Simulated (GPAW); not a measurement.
# Calculated records

```cif
data_bp
_symmetry_space_group_name_H-M 'F-43m'
_symmetry_Int_Tables_number 216
_cell_length_a 4.5380
_cell_length_b 4.5380
_cell_length_c 4.5380
_cell_angle_alpha 90.000
_cell_angle_beta 90.000
_cell_angle_gamma 90.000
_cell_volume 93.45
loop_
_atom_site_label
_atom_site_type_symbol
_atom_site_symmetry_multiplicity
_atom_site_Wyckoff_symbol
_atom_site_fract_x
_atom_site_fract_y
_atom_site_fract_z
_atom_site_occupancy
P1 P 4 c 0.25000 0.25000 0.25000 1
B1 B 4 a 0.00000 0.00000 0.00000 1
_calc_subject 'Dielectric function and optical constants of BP'
_calc_method 'DFT, PBE, plane-wave PAW (GPAW data sets), scalar-relativistic, RPA, optical limit (and 2 further levels or steps)'
_calc_program 'GPAW 26.7.0'
_calc_settings_of_one_run 'response mesh 14×14×14, line width 0.12 eV, local field cutoff 50 eV, cutoff 550 eV, RPA kernel'
_calc_cost '3 runs, 37 s in all on 1 thread of Arm Neoverse V2, shared host (the runs of this entry)'
_calc_notes 'Excitons and phonon-assisted transitions are missing; PBE gaps are as a rule too small, which pulls the onset down and ε∞ up. Distinct maxima of Im ε, read by a parabola through the highest points, lie at 5.78 eV (31), 6.52 eV (28) and 8.62 eV (7.3).'
_calc_electronic_dielectric_constant_eps_infinity_mean_over_x_y_and_z_by_symmetry_where_fewer_were_run_rpa '8.94'
_calc_main_peak_of_im_epsilon_first_axis '5.78 eV'
```

[Machine, clock and banner lines and Python warnings are left out of the logs.]

[Logs are printed without paths, hosts, clocks, repeated set-up lines and the standing remarks that a program may print on its own settings, such as how far it seeks lower states.]

[Hosts, paths, dates, database ids (printed as entryN), source tags and the programs' standing remarks are cut or masked in the printed files.]
